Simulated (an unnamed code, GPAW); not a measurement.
## Accuracy in the optics of SbAs (model structure)

How far do the settings move the optical read-outs of SbAs (model structure)? The cell was made here by substitution or stacking, whether or not such a phase is known. The cell is first relaxed with the unnamed code.

Calculated with GPAW 26.7.0; DFT, RPBE, plane-wave PAW (GPAW data sets), scalar-relativistic, RPA, optical limit.

Most raw output is cut from this account.

## (1) The structure

The cell holds 2 atoms: 1 Sb and 1 As. Cell: a = 4.048 Å, b = 4.048 Å, c = 26.632 Å, α = 90.0°, β = 90.0°, γ = 60.0°. All Bi replaced by As in a single layer of BiSb. Vacuum lies along c. The height across the vacuum is the one that the program set for its solve, not the one typed.

## (2) Relaxation

Spectra hang on bond lengths, so the cell is first brought to its minimum.

This step: DFT, RPBE, plane-wave PAW, default files, scalar-relativistic, relaxation (unnamed code).

The input, input.yaml:

```yaml
crystal:
  lattice:
    - [4.0476692196, 0.0, 0.0]
    - [2.0238346098, 3.5053843703, 0.0]
    - [0.0, 0.0, 17.55749934]
  atoms:
    - { symbol: Sb, position: [0.0, 0.0, 0.54032064] }
    - { symbol: As, position: [0.3333333333, 0.3333333333, 0.45967936] }
  periodic: [true, true, false]
kpoints:
  mp_grid: { grid: [6, 6, 1] }
scf:
  occupations: { method: fermi_dirac, width: 0.05 }
hamiltonian:
  xc: rpbe
output:
  forces: true
  stress: true
relax:
  f_tol: 0.02
  max_steps: 50
  cell: {}
```

On the command line:

```
$ dft run input.yaml --threads 1 --pin off --max-ram 4096MiB --backend cpu --events-out ev --progress --plain --runs-dir out
```

Run time: 29 s. Hardware: 1 thread of Arm Neoverse V1, shared host; peak memory 0.47 GiB.

With the open boundary the program solves in a cell lengthened to 26.6 Å along the normal; volumes below are of that cell.

The steps of the relaxation:

```csv
step,energy less that of the first step (eV),largest force component (eV/Å),volume (Å³)
1,0.0000,0.4471,377.87
2,0.0822,1.4996,358.87
3,-0.0374,0.1439,366.37
4,-0.0456,0.1553,359.65
5,-0.0490,0.0223,354.15
6,-0.0490,0.0006,354.46
7*,-0.0484,0.0005,354.46
```

Relaxation steps marked * repeat the geometry before them on a plane-wave basis chosen anew for their cell, so energy and pressure can jump there. Relaxation step 2 was tried and not accepted.

Forces are held to the 6 operations that the run works with; a distortion that breaks them can't arise in this run.

```csv
cell as run,before,after,change
a (Å),4.048,3.920,-3.1 %
b (Å),4.048,3.920,-3.1 %
```

The atoms that moved most (Å, along periodic axes as changes of fractional coordinates times the final cell, across vacuum about the mean position):

```csv
atom,dx,dy,dz,length
Sb1,0.000,0.000,0.043,0.043
As2,0.000,0.000,-0.043,0.043
```

The relaxed structure:

```cif
data_structure
_symmetry_space_group_name_H-M 'P 1'
_symmetry_Int_Tables_number 1
_cell_length_a 3.9203
_cell_length_b 3.9203
_cell_length_c 26.6317
_cell_angle_alpha 90.000
_cell_angle_beta 90.000
_cell_angle_gamma 60.000
_cell_volume 354.46
loop_
_atom_site_label
_atom_site_type_symbol
_atom_site_fract_x
_atom_site_fract_y
_atom_site_fract_z
_atom_site_occupancy
Sb1 Sb 0.00000 0.00000 0.35784 1
As2 As 0.33333 0.33333 0.30143 1
```

The relaxation ends with a largest force component of 4.9e-4 eV/Å.

## (3) Ground state

First the ground state: is it a metal or has it a gap?

This step: DFT, RPBE, plane-wave PAW (GPAW data sets), scalar-relativistic, ground state (GPAW 26.7.0).

The cell differs from the one that the last finished run ended in (c 26.632 → 17.557 Å).

The input, gs.py:

```python
from ase import Atoms
from ase.dft.bandgap import bandgap
from gpaw import GPAW, PW, FermiDirac

atoms = Atoms(['Sb', 'As'],
              cell=[[3.920310834926, -0.000000000029, 0.000000000000],
                    [1.960155417488, 3.395088773763, 0.000000000000],
                    [0.000000000000, 0.000000000000, 17.557499340000]],
              scaled_positions=[[1.000000000000, 1.000000000000, 0.542777169800],
                                [0.333333333333, 0.333333333333, 0.457222830200]],
              pbc=[True, True, False])
atoms.calc = GPAW(mode=PW(450), xc='RPBE', kpts={'size': (7, 7, 1), 'gamma': True},
                  occupations=FermiDirac(0.05), maxiter=150, txt='gs.txt')
print('energy (eV)', atoms.get_potential_energy())
print('Fermi level (eV)', atoms.calc.get_fermi_level())
print('valence electrons', atoms.calc.get_number_of_electrons())
print('gap (eV)', bandgap(atoms.calc, output=None)[0])
print('direct gap (eV)', bandgap(atoms.calc, direct=True, output=None)[0])
atoms.calc.write('gs.gpw')
```

On the command line:

```
$ OMP_NUM_THREADS=1 python gs.py
```

Read-outs, printed or worked out from the files:

| Quantity | Value |
| --- | --- |
| energy | -8.390 eV |
| Fermi energy | -1.906 eV |
| gap on the k-mesh | 1.664 eV |
| direct gap on the mesh | 1.694 eV |
| electrons | 20 |

There is a gap, 1.66 eV on this mesh (points off the mesh can give less), so no carriers' term is needed.

## (4) Bands for the response

At the fixed density, many empty bands are solved on the mesh of the response, since the spectrum sums over them.

This step: DFT, RPBE, plane-wave PAW (GPAW data sets), scalar-relativistic, bands at fixed density (GPAW 26.7.0).

The input, nscf.py:

```python
from ase.dft.bandgap import bandgap
from gpaw import GPAW, FermiDirac

calc = GPAW('gs.gpw').fixed_density(kpts={'size': (19, 19, 1), 'gamma': True}, nbands=51, convergence={'bands': 45},
                                    occupations=FermiDirac(0.001), txt='nscf.txt')
print('gap (eV)', bandgap(calc, output=None)[0])
print('direct gap (eV)', bandgap(calc, direct=True, output=None)[0])
print('top band over the Fermi level (eV)', min(calc.get_eigenvalues(kpt=k)[44] for k in range(len(calc.get_ibz_k_points()))) - calc.get_fermi_level())
calc.write('full.gpw', mode='all')
```

On the command line:

```
$ OMP_NUM_THREADS=1 python nscf.py
```

Read-outs, printed or worked out from the files:

```
gap on the k-mesh : 1.646 eV
```

## (5) Dielectric function, RPA

Local fields let the induced charge screen the field inside the cell, which as a rule lowers ε, most along directions where the density is uneven.

This step: DFT, RPBE, plane-wave PAW (GPAW data sets), scalar-relativistic, RPA, optical limit (GPAW 26.7.0).

The input, df.py:

```python
from gpaw.response.df import DielectricFunction

df = DielectricFunction('full.gpw', frequencies={'type': 'nonlinear', 'domega0': 0.03, 'omega2': 8},
                        ecut=50,
                        eta=0.1,
                        nbands=45,
                        truncation='2D',
                        txt='df.txt')
for direction in ['x', 'z']:
    df.get_polarizability(xc='RPA', direction=direction, filename=f'df_{direction}.csv')
```

On the command line:

```
$ OMP_NUM_THREADS=1 python df.py
```

This step gave:

```
static polarisability along x : 4.465 Å
strongest absorbance peak     : 3.513 eV
peak absorbance               : 15.16 %
```

The absorbance of the free sheet, E ∥ x has structure finer than the step of the table below, so its rows give means over 0.5 eV, whole bins alone (the curve runs from 0 to 16.5 eV). Peaks (eV: height): 2.66: 12.8, 3.02: 14.9, 3.51: 15.2, 4.29: 12.3.

Values under the direct gap are tails of Lorentzian lines. The absorbance of the free sheet, E ∥ x by photon energy; means over each step:

```csv
photon energy (eV),"absorbance of the free sheet, E ∥ x (%)"
0.5,0.0188
1.0,0.0987
1.5,0.806
2.0,3.54
2.5,8.52
3.0,12.7
3.5,14.5
4.0,11.0
4.5,10.7
5.0,10.6
5.5,8.95
6.0,5.14
6.5,4.69
7.0,4.63
7.5,4.24
8.0,3.63
8.5,2.83
9.0,2.67
9.5,3.32
10.0,2.92
10.5,2.63
11.0,2.48
11.5,2.17
12.0,1.85
12.5,1.64
13.0,1.45
13.5,1.38
14.0,1.34
14.5,1.39
15.0,1.55
15.5,1.72
16.0,2.26
```

## (6) Broadening, 0.3 eV

Only the lines' width or shape changes, not the transitions.

Changes to df.py since step 5:

```diff
@@ -4,3 +4,3 @@
                         ecut=50,
-                        eta=0.1,
+                        eta=0.3,
                         nbands=45,
@@ -8,3 +8,3 @@
                         txt='df.txt')
-for direction in ['x', 'z']:
+for direction in ['x']:
     df.get_polarizability(xc='RPA', direction=direction, filename=f'df_{direction}.csv')
```

On the command line:

```
$ OMP_NUM_THREADS=1 python df.py
```

Read-outs, printed or worked out from the files:

```
static polarisability along x : 4.427 Å
strongest absorbance peak     : 3.551 eV
peak absorbance               : 12.74 %
```

The absorbance of the free sheet has structure finer than the step of the table below, so its rows give means over 0.5 eV, whole bins alone (the curve runs from 0 to 16.5 eV). Peaks (eV: height): base run 2.66: 12.8, 3.02: 14.9, 3.51: 15.2, 4.29: 12.3; broadening, 0.3 eV 3.55: 12.7.

The runs together. Table of absorbance of the free sheet by photon energy; means over each step:

```csv
photon energy (eV),base run (%),"broadening, 0.3 eV (%)"
0.5,0.0188,0.0546
1.0,0.0987,0.274
1.5,0.806,1.13
2.0,3.54,3.52
2.5,8.52,7.56
3.0,12.7,11.2
3.5,14.5,12.5
4.0,11.0,11.1
4.5,10.7,10.4
5.0,10.6,9.96
5.5,8.95,8.53
6.0,5.14,6.11
6.5,4.69,5.16
7.0,4.63,4.78
7.5,4.24,4.39
8.0,3.63,3.83
8.5,2.83,3.22
9.0,2.67,3.03
9.5,3.32,3.23
10.0,2.92,3.01
10.5,2.63,2.77
11.0,2.48,2.56
11.5,2.17,2.28
12.0,1.85,1.99
12.5,1.64,1.79
13.0,1.45,1.62
13.5,1.38,1.52
14.0,1.34,1.49
14.5,1.39,1.51
15.0,1.55,1.62
15.5,1.72,1.81
16.0,2.26,2.01
```

The static polarisability goes from 4.46 to 4.43 Å and the strongest peak goes from 3.51 to 3.55 eV.

## (7) Local-field cutoff, 130 eV

The size of the dielectric matrix is changed.

The input, df.py:

```python
from gpaw.response.df import DielectricFunction

df = DielectricFunction('full.gpw', frequencies={'type': 'nonlinear', 'domega0': 0.03, 'omega2': 8},
                        ecut=130,
                        eta=0.1,
                        nbands=45,
                        truncation='2D',
                        txt='df.txt')
for direction in ['z']:
    df.get_polarizability(xc='RPA', direction=direction, filename=f'df_{direction}.csv')
```

On the command line:

```
$ OMP_NUM_THREADS=1 python df.py
```

The Im polarisability per area has structure finer than the step of the table below, so its rows give means over 0.5 eV, whole bins alone (the curve runs from 0 to 16.5 eV). Peaks (eV: height): base run 5.51: 0.151, 14.68: 0.571; local-field cutoff, 130 eV 5.51: 0.151, 14.68: 0.568.

The runs together. Im polarisability per area against photon energy; means over each step:

```csv
photon energy (eV),base run (Å),"local-field cutoff, 130 eV (Å)"
0.5,2.9e-4,2.9e-4
1.0,6.4e-4,6.3e-4
1.5,0.00125,0.00123
2.0,0.00518,0.00504
2.5,0.0142,0.0139
3.0,0.0116,0.0114
3.5,0.0161,0.0158
4.0,0.0172,0.0169
4.5,0.0295,0.0293
5.0,0.0749,0.0751
5.5,0.136,0.136
6.0,0.106,0.106
6.5,0.0563,0.0564
7.0,0.0384,0.0384
7.5,0.0411,0.0406
8.0,0.0672,0.0656
8.5,0.144,0.143
9.0,0.136,0.136
9.5,0.163,0.165
10.0,0.139,0.139
10.5,0.151,0.151
11.0,0.158,0.158
11.5,0.210,0.211
12.0,0.225,0.226
12.5,0.255,0.255
13.0,0.301,0.302
13.5,0.378,0.380
14.0,0.453,0.454
14.5,0.505,0.502
15.0,0.466,0.464
15.5,0.434,0.431
16.0,0.589,0.584
```

## (8) Scissors of 1.5 eV

The gap is opened by hand; the transitions move up and the static response falls.

The input, df.py:

```python
from gpaw.response.df import DielectricFunction

df = DielectricFunction('full.gpw', frequencies={'type': 'nonlinear', 'domega0': 0.03, 'omega2': 8},
                        ecut=50,
                        eta=0.1,
                        nbands=45,
                        truncation='2D',
                        eshift=1.5,
                        txt='df.txt')
for direction in ['x']:
    df.get_polarizability(xc='RPA', direction=direction, filename=f'df_{direction}.csv')
```

On the command line:

```
$ OMP_NUM_THREADS=1 python df.py
```

Read-outs, printed or worked out from the files:

```
static polarisability along x : 3.138 Å
strongest absorbance peak     : 4.532 eV
peak absorbance               : 20.70 %
```

The absorbance of the free sheet has structure finer than the step of the table below, so its rows give means over 0.5 eV, whole bins alone (the curve runs from 0 to 16.5 eV). Peaks (eV: height): base run 2.66: 12.8, 3.02: 14.9, 3.51: 15.2, 4.29: 12.3; scissors of 1.5 eV 4.16: 18.6, 4.52: 20.6, 4.98: 20.3, 5.77: 16.0.

The runs together. Table of absorbance of the free sheet by photon energy; means over each step:

```csv
photon energy (eV),base run (%),scissors of 1.5 eV (%)
0.5,0.0188,0.00481
1.0,0.0987,0.0197
1.5,0.806,0.0511
2.0,3.54,0.116
2.5,8.52,0.284
3.0,12.7,1.59
3.5,14.5,6.00
4.0,11.0,12.9
4.5,10.7,18.0
5.0,10.6,19.5
5.5,8.95,14.7
6.0,5.14,14.0
6.5,4.69,13.7
7.0,4.63,11.5
7.5,4.24,6.60
8.0,3.63,5.94
8.5,2.83,5.77
9.0,2.67,5.19
9.5,3.32,4.40
10.0,2.92,3.39
10.5,2.63,3.19
11.0,2.48,3.90
11.5,2.17,3.41
12.0,1.85,3.07
12.5,1.64,2.91
13.0,1.45,2.53
13.5,1.38,2.15
14.0,1.34,1.92
14.5,1.39,1.68
15.0,1.55,1.59
15.5,1.72,1.54
16.0,2.26,1.60
```

The static polarisability goes from 4.46 to 3.14 Å and the strongest peak goes from 3.51 to 4.53 eV.

## (9) Runs side by side

Missteps, static runs and runs along another axis are left out of this table.

The runs compared:

```csv
no.,run,static polarisability along x (Å),strongest absorbance peak (eV)
1,"dielectric function, RPA",4.465,3.513
2,"broadening, 0.3 eV",4.427,3.551
3,scissors of 1.5 eV,3.138,4.532
```

## (10) Results

```json
{
 "static polarisability along x": "4.46 Å",
 "strongest absorbance peak": "3.51 eV",
 "peak absorbance": "15.2 %"
}
```

**Reading.** The static polarisability moves most in “scissors of 1.5 eV” (-30 %). It changes by under 1 % in “broadening, 0.3 eV”. In the base run the highest peak of the absorbance is 15.2 % of normally incident light, at 3.51 eV (E ∥ x, up to 17 eV). Across the runs of step 9 the static polarisability along x runs from 3.14 Å (scissors of 1.5 eV) to 4.46 Å (dielectric function, RPA). Excitons and phonon-assisted transitions are missing; RPBE gaps are as a rule too small, which pulls the onset down and the polarisability up. Spin-orbit coupling is left out although heavy atoms are present. The sum runs over mesh points, so small or evenly spaced maxima can still be ripples of the mesh. The curves end at 17 eV, about where the summed bands run out. GPAW gives the polarisability directly, with the Coulomb interaction cut off across the sheet. The mesh misses the corner K of the hexagonal zone, so gaps read from it can be too wide where band edges lie there.

[Machine, clock and banner lines and Python warnings are left out of the logs.]

[Logs are printed without paths, hosts, clocks, repeated set-up lines and the standing remarks that a program may print on its own settings, such as how far it seeks lower states.]

[Hosts, paths, dates, database ids (printed as entryN), source tags and the programs' standing remarks are cut or masked in the printed files.]
